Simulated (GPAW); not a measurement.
**BaO2 (I4/mmm): changed settings of a GW run in GPAW**

A base run on BaO2 (I4/mmm), then changed inputs.

Method: LDA and many-body steps on it, plane waves, in GPAW 26.7.0.

## 1. The structure

It takes space group I4/mmm (No. 139, tetragonal). Conventional cell: a = 3.802 Å, b = 3.802 Å, c = 6.779 Å, α = 90.00°, β = 90.00°, γ = 90.00°. Nearest to Ba lie 10 O at 2.65 to 2.79 Å. O has 1 O at 1.48 Å and 5 Ba at 2.65 to 2.79 Å nearest. Farther neighbours and most contacts between anions are not listed.

Structure file:

```xyz
3
Lattice="-1.9008 1.9008 3.3893 1.9008 -1.9008 3.3893 1.9008 1.9008 -3.3893" Properties=species:S:1:pos:R:3 pbc="T T T"
Ba    0.0000    0.0000    0.0000
O     0.0000    0.0000    2.6484
O     0.0000    0.0000    4.1302
```

The cell and positions come from the Crystallography Open Database and are kept as given unless a step says otherwise. Spin-orbit coupling is left out unless a step names it.

## 2. Base

This step: GPAW 26.7.0; G0W0 on LDA, plane waves, PAW.

Now the one-shot GW correction: screening in the RPA, then the self-energy of the levels asked for.

The input, run.py:

```python
import json
import numpy as np
from gpaw.mpi import world
from gpaw.response.g0w0 import G0W0

gw = G0W0('full.gpw',
    filename='gw',
    kpts=[0, 12],
    bands=(9, 13),
    ecut=100,
    nbands=111,
    integrate_gamma='WS',
    ppa=True)
gw.calculate()
res = {mode: {k: v for k, v in r.items() if k != 'sigma_eskwn'}
       for mode, r in gw.all_results.items()}

if world.rank == 0:
    with open('result.json', 'w') as f:
        json.dump(res, f, default=lambda x: x.tolist())
```

Started as:

```console
$ mpirun -n 4 gpaw python run.py
```

Numbers of over 12 decimals in the logs are rounded to 6 here.

What it wrote:

```text
Using integrator: PointIntegrator
FrequencyGridDescriptor(from 0.000+0.000j to 0.000+27.211j eV, 2 points)
Nonperiodic BCs:  [False False False]
Using integrator: PointIntegrator
FrequencyGridDescriptor(from 0.000+0.000j to 0.000+27.211j eV, 2 points)
Nonperiodic BCs:  [False False False]
  ___  _ _ _
 |   || | | |
 | | || | | |
 |__ ||_____|
 |___|

BZ k-points: Symmetries present (total): 16

  [... matrices ...]
64 k-points: 4 x 4 x 4 Monkhorst-Pack grid + [1/8,1/8,1/8]
13 k-points in the irreducible part of the Brillouin zone
       k-points in crystal coordinates                weights
   0:     0.00000000    0.00000000    0.00000000          1/64
   1:     0.25000000   -0.25000000    0.00000000          4/64
   2:     0.25000000   -0.25000000    0.25000000          4/64
   3:     0.25000000    0.00000000    0.00000000          8/64
   4:     0.25000000    0.25000000   -0.25000000          2/64
   5:     0.25000000    0.25000000    0.25000000          2/64
   6:     0.50000000    0.00000000    0.25000000          8/64
   7:     0.50000000    0.00000000    0.50000000          4/64
   8:     0.50000000    0.25000000    0.25000000         16/64
   9:     0.50000000    0.25000000    0.50000000          8/64
          ...
  12:     0.50000000    0.50000000    0.50000000          1/64

Distributing spins, k-points and bands (1 x 2 x 4) over 4 processes
Number of blocks: 1

Quasi particle states:
k-points (IBZ indices): [0, 12]
Band range: (9, 13)
  [... matrices ...]
Computational parameters:
Plane wave cut-off: 100 eV
Number of bands: 111
Coulomb cutoff: None
Broadening: 0.1 eV

fxc modes: GW
Kernel: RPA
Using Godby-Needs plasmon-pole approximation:
  Fitting energy: i*E0, E0 = 1.000 Hartree
Summing all q:

Calculating screened Coulomb potential
No Coulomb truncation
FrequencyGridDescriptor(from 0.000+0.000j to 0.000+27.211j eV, 2 points)
Removing empty qpoint cache files...

Calculating chi0 body with:
    Ground state adapter containing:
    Number of spins: 1
    Number of kpoints: 64
    Number of irreducible kpoints: 13
    Number of completely occupied states: 11
    Number of partially occupied states: 11
    Occupied states memory: 2.622604 M / cpu

    Linear response parametrization:
    q_c: [0.0, 0.0, 0.0]
    Number of frequency points: 2
    Planewave cutoff: 100.0
    Number of bands: 111
    Number of planewaves: 121
    Broadening (eta): 1e-06
    comm.size: 4
    kncomm.size: 4
    blockcomm.size: 1

    Memory estimate of potentially large arrays:
        chi0_wGG: 0.446808 M / cpu
Integrating chi0 body.

Symmetries of q_c:
    Direct symmetries (Uq -> q): 16
    Indirect symmetries (TUq -> q): 0
In total 16 allowed symmetries.

  [... matrices ...]
13 groups of equivalent kpoints. 79.6875% reduction.

Integral kind: response function
Integrating chi0 head and wings.

Symmetries of q_c:
    Direct symmetries (Uq -> q): 16
    Indirect symmetries (TUq -> q): 0
In total 16 allowed symmetries.

  [... matrices ...]
13 groups of equivalent kpoints. 79.6875% reduction.

Integral kind: response function wings

Calculating chi0 body with:
    Ground state adapter containing:
    Number of spins: 1
    Number of kpoints: 64
    Number of irreducible kpoints: 13
    Number of completely occupied states: 11
    Number of partially occupied states: 11
    Occupied states memory: 2.622604 M / cpu

[... the further q-points ...]

Results:
f:      Occupation numbers
eps:     KS-eigenvalues [eV]
vxc:     KS vxc [eV]
exx:     Exact exchange [eV]
sigma:   Self-energies [eV]
dsigma:  Self-energy derivatives
Z:       Renormalization factors
qp:      QP-energies [eV]

k-point 0 (0): (0.000, 0.000, 0.000)                GW
band       f     eps     vxc     exx   sigma  dsigma       Z      qp
                                                                   GW
   9   1.000   5.705 -18.693 -24.187   4.420  -0.286   0.777   4.869
  10   1.000   5.705 -18.693 -24.187   4.420  -0.286   0.777   4.869
  11   0.000  10.081 -11.282  -5.851  -3.887  -0.163   0.860  11.409
  12   0.000  11.343 -12.223  -6.831  -3.873  -0.166   0.857  12.646

k-point 1 (12): (0.500, 0.500, 0.500)                GW
band       f     eps     vxc     exx   sigma  dsigma       Z      qp
                                                                   GW
   9   1.000   6.915 -21.180 -26.691   4.696  -0.286   0.778   6.281
  10   1.000   6.915 -21.180 -26.691   4.696  -0.286   0.778   6.281
  11   0.000   8.887 -10.454  -5.375  -3.735  -0.160   0.862  10.046
  12   0.000  11.186 -21.207 -13.602  -4.645  -0.235   0.810  13.582
```

The job ended after 43 s (4 MPI ranks of Arm Neoverse V1, shared host; peak memory 1.3 GiB; 2.9 min of CPU time).

This step gave:

```
G0W0 gap on the points computed              : 3.765 eV
least direct G0W0 gap on the computed points : 3.765 eV
Z at the valence top                         : 0.7776
Z at the conduction bottom                   : 0.8623
starting gap on the mesh                     : 1.972 eV
k of the valence top                         : 0.5, 0.5, 0.5
k of the conduction bottom                   : 0.5, 0.5, 0.5
```

The gap on the mesh goes from 1.97 eV to 3.77 eV, a correction of +1.79 eV.

## 3. Fit frequency of the plasmon pole

Edit run.py of step 2 so:

```diff
@@ -12,3 +12,4 @@
     integrate_gamma='WS',
-    ppa=True)
+    ppa=True,
+    E0=5.0)
 gw.calculate()
```

Started as:

```console
$ mpirun -n 4 gpaw python run.py
```

What it wrote:

```text
Using integrator: PointIntegrator
FrequencyGridDescriptor(from 0.000+0.000j to 0.000+5.000j eV, 2 points)
Nonperiodic BCs:  [False False False]
Using integrator: PointIntegrator
FrequencyGridDescriptor(from 0.000+0.000j to 0.000+5.000j eV, 2 points)
Nonperiodic BCs:  [False False False]
  ___  _ _ _
 |   || | | |
 | | || | | |
 |__ ||_____|
 |___|

BZ k-points: Symmetries present (total): 16

  [... matrices ...]
64 k-points: 4 x 4 x 4 Monkhorst-Pack grid + [1/8,1/8,1/8]
13 k-points in the irreducible part of the Brillouin zone
       k-points in crystal coordinates                weights
   0:     0.00000000    0.00000000    0.00000000          1/64
   1:     0.25000000   -0.25000000    0.00000000          4/64
   2:     0.25000000   -0.25000000    0.25000000          4/64
[...]
9:     0.50000000    0.25000000    0.50000000          8/64
          ...
  12:     0.50000000    0.50000000    0.50000000          1/64

Distributing spins, k-points and bands (1 x 2 x 4) over 4 processes
Number of blocks: 1

Quasi particle states:
k-points (IBZ indices): [0, 12]
Band range: (9, 13)
  [... matrices ...]
Computational parameters:
Plane wave cut-off: 100 eV
Number of bands: 111
Coulomb cutoff: None
Broadening: 0.1 eV

fxc modes: GW
Kernel: RPA
Using Godby-Needs plasmon-pole approximation:
  Fitting energy: i*E0, E0 = 0.184 Hartree
Summing all q:

Calculating screened Coulomb potential
No Coulomb truncation
FrequencyGridDescriptor(from 0.000+0.000j to 0.000+5.000j eV, 2 points)
Removing empty qpoint cache files...

Calculating chi0 body with:
    Ground state adapter containing:
    Number of spins: 1
    Number of kpoints: 64
    Number of irreducible kpoints: 13
    Number of completely occupied states: 11
    Number of partially occupied states: 11
[...]
q_c: [0.0, 0.0, 0.0]
    Number of frequency points: 2
    Planewave cutoff: 100.0
    Number of bands: 111
    Number of planewaves: 121
    Broadening (eta): 1e-06
    comm.size: 4
    kncomm.size: 4
    blockcomm.size: 1

    Memory estimate of potentially large arrays:
        chi0_wGG: 0.446808 M / cpu
Integrating chi0 body.

Symmetries of q_c:
    Direct symmetries (Uq -> q): 16
    Indirect symmetries (TUq -> q): 0
In total 16 allowed symmetries.

  [... matrices ...]
13 groups of equivalent kpoints. 79.6875% reduction.

Integral kind: response function
Integrating chi0 head and wings.

Symmetries of q_c:
    Direct symmetries (Uq -> q): 16
    Indirect symmetries (TUq -> q): 0
In total 16 allowed symmetries.

  [... matrices ...]
13 groups of equivalent kpoints. 79.6875% reduction.

Integral kind: response function wings

Calculating chi0 body with:
    Ground state adapter containing:
    Number of spins: 1
    Number of kpoints: 64
    Number of irreducible kpoints: 13
    Number of completely occupied states: 11
    Number of partially occupied states: 11
    Occupied states memory: 2.622604 M / cpu

[... the further q-points ...]

Results:
f:      Occupation numbers
eps:     KS-eigenvalues [eV]
vxc:     KS vxc [eV]
exx:     Exact exchange [eV]
sigma:   Self-energies [eV]
dsigma:  Self-energy derivatives
Z:       Renormalization factors
qp:      QP-energies [eV]

k-point 0 (0): (0.000, 0.000, 0.000)                GW
band       f     eps     vxc     exx   sigma  dsigma       Z      qp
                                                                   GW
   9   1.000   5.705 -18.693 -24.187   4.630  -0.350   0.741   5.064
  10   1.000   5.705 -18.693 -24.187   4.630  -0.350   0.741   5.064
  11   0.000  10.081 -11.282  -5.851  -3.679  -0.205   0.830  11.535
[...]
k-point 1 (12): (0.500, 0.500, 0.500)                GW
band       f     eps     vxc     exx   sigma  dsigma       Z      qp
                                                                   GW
[...]
11   0.000   8.887 -10.454  -5.375  -3.510  -0.199   0.834  10.196
  12   0.000  11.186 -21.207 -13.602  -4.621  -0.340   0.746  13.413
```

The job ended after 42 s (4 MPI ranks; peak memory 1.2 GiB).

This step gave:

```yaml
g0w0_gap_on_the_points_computed: 3.767 eV
least_direct_g0w0_gap_on_the_computed_points: 3.767 eV
z_at_the_valence_top: 0.7380
z_at_the_conduction_bottom: 0.8339
starting_gap_on_the_mesh: 1.972 eV
k_of_the_valence_top: 0.5, 0.5, 0.5
k_of_the_conduction_bottom: 0.5, 0.5, 0.5
```

Against G0W0 in GPAW (4×4×4 mesh, 111 bands, screening to 100 eV, Godby-Needs plasmon pole), the gap moves by +0.002 eV.

## 4. Fewer bands

Edit run.py of step 3 so:

```diff
@@ -10,6 +10,5 @@
     ecut=100,
-    nbands=111,
+    nbands=21,
     integrate_gamma='WS',
-    ppa=True,
-    E0=5.0)
+    ppa=True)
 gw.calculate()
```

Started as:

```console
$ mpirun -n 4 gpaw python run.py
```

What it wrote:

```text
Using integrator: PointIntegrator
FrequencyGridDescriptor(from 0.000+0.000j to 0.000+27.211j eV, 2 points)
Nonperiodic BCs:  [False False False]
Using integrator: PointIntegrator
FrequencyGridDescriptor(from 0.000+0.000j to 0.000+27.211j eV, 2 points)
Nonperiodic BCs:  [False False False]
  ___  _ _ _
 |   || | | |
 | | || | | |
 |__ ||_____|
 |___|

BZ k-points: Symmetries present (total): 16

  [... matrices ...]
64 k-points: 4 x 4 x 4 Monkhorst-Pack grid + [1/8,1/8,1/8]
13 k-points in the irreducible part of the Brillouin zone
       k-points in crystal coordinates                weights
   0:     0.00000000    0.00000000    0.00000000          1/64
   1:     0.25000000   -0.25000000    0.00000000          4/64
   2:     0.25000000   -0.25000000    0.25000000          4/64
[...]
9:     0.50000000    0.25000000    0.50000000          8/64
          ...
  12:     0.50000000    0.50000000    0.50000000          1/64

Distributing spins, k-points and bands (1 x 2 x 4) over 4 processes
Number of blocks: 1

Quasi particle states:
k-points (IBZ indices): [0, 12]
Band range: (9, 13)
  [... matrices ...]
Computational parameters:
Plane wave cut-off: 100 eV
Number of bands: 21
Coulomb cutoff: None
Broadening: 0.1 eV

fxc modes: GW
Kernel: RPA
Using Godby-Needs plasmon-pole approximation:
  Fitting energy: i*E0, E0 = 1.000 Hartree
Summing all q:

Calculating screened Coulomb potential
No Coulomb truncation
FrequencyGridDescriptor(from 0.000+0.000j to 0.000+27.211j eV, 2 points)
Removing empty qpoint cache files...

Calculating chi0 body with:
    Ground state adapter containing:
    Number of spins: 1
    Number of kpoints: 64
    Number of irreducible kpoints: 13
    Number of completely occupied states: 11
    Number of partially occupied states: 11
[...]
q_c: [0.0, 0.0, 0.0]
    Number of frequency points: 2
    Planewave cutoff: 100.0
    Number of bands: 21
    Number of planewaves: 121
    Broadening (eta): 1e-06
    comm.size: 4
    kncomm.size: 4
    blockcomm.size: 1

    Memory estimate of potentially large arrays:
        chi0_wGG: 0.446808 M / cpu
Integrating chi0 body.

Symmetries of q_c:
    Direct symmetries (Uq -> q): 16
    Indirect symmetries (TUq -> q): 0
In total 16 allowed symmetries.

  [... matrices ...]
13 groups of equivalent kpoints. 79.6875% reduction.

Integral kind: response function
Integrating chi0 head and wings.

Symmetries of q_c:
    Direct symmetries (Uq -> q): 16
    Indirect symmetries (TUq -> q): 0
In total 16 allowed symmetries.

  [... matrices ...]
13 groups of equivalent kpoints. 79.6875% reduction.

Integral kind: response function wings

Calculating chi0 body with:
    Ground state adapter containing:
    Number of spins: 1
    Number of kpoints: 64
    Number of irreducible kpoints: 13
    Number of completely occupied states: 11
    Number of partially occupied states: 11
    Occupied states memory: 2.622604 M / cpu

[... the further q-points ...]

Results:
f:      Occupation numbers
eps:     KS-eigenvalues [eV]
vxc:     KS vxc [eV]
exx:     Exact exchange [eV]
sigma:   Self-energies [eV]
dsigma:  Self-energy derivatives
Z:       Renormalization factors
qp:      QP-energies [eV]

k-point 0 (0): (0.000, 0.000, 0.000)                GW
band       f     eps     vxc     exx   sigma  dsigma       Z      qp
                                                                   GW
   9   1.000   5.705 -18.693 -24.187   5.164  -0.295   0.772   5.450
  10   1.000   5.705 -18.693 -24.187   5.164  -0.295   0.772   5.450
  11   0.000  10.081 -11.282  -5.851  -2.525  -0.147   0.872  12.614
[...]
k-point 1 (12): (0.500, 0.500, 0.500)                GW
band       f     eps     vxc     exx   sigma  dsigma       Z      qp
                                                                   GW
[...]
11   0.000   8.887 -10.454  -5.375  -2.523  -0.146   0.873  11.118
  12   0.000  11.186 -21.207 -13.602  -3.642  -0.291   0.774  14.254
```

It took 12 s on 4 MPI ranks; peak memory 1.1 GiB.

Numbers from this step:

```yaml
g0w0_gap_on_the_points_computed: 4.277 eV
least_direct_g0w0_gap_on_the_computed_points: 4.277 eV
z_at_the_valence_top: 0.7692
z_at_the_conduction_bottom: 0.8726
starting_gap_on_the_mesh: 1.972 eV
k_of_the_valence_top: 0.5, 0.5, 0.5
k_of_the_conduction_bottom: 0.5, 0.5, 0.5
```

(Part 1 of 2 ends here.)

[Paths, hosts, dates, memory and timing lines, banners, echoed tables and standing remarks are left out of the program output.]

[Logs are printed without paths, hosts, clocks, repeated set-up lines and the standing remarks that a program may print on its own settings, such as how far it seeks lower states.]

[Runs of the session that timed out or met a known fault of the program may be left out.]

[Hosts, paths, dates, database ids (printed as entryN), source tags and the programs' standing remarks are cut or masked in the printed files.]
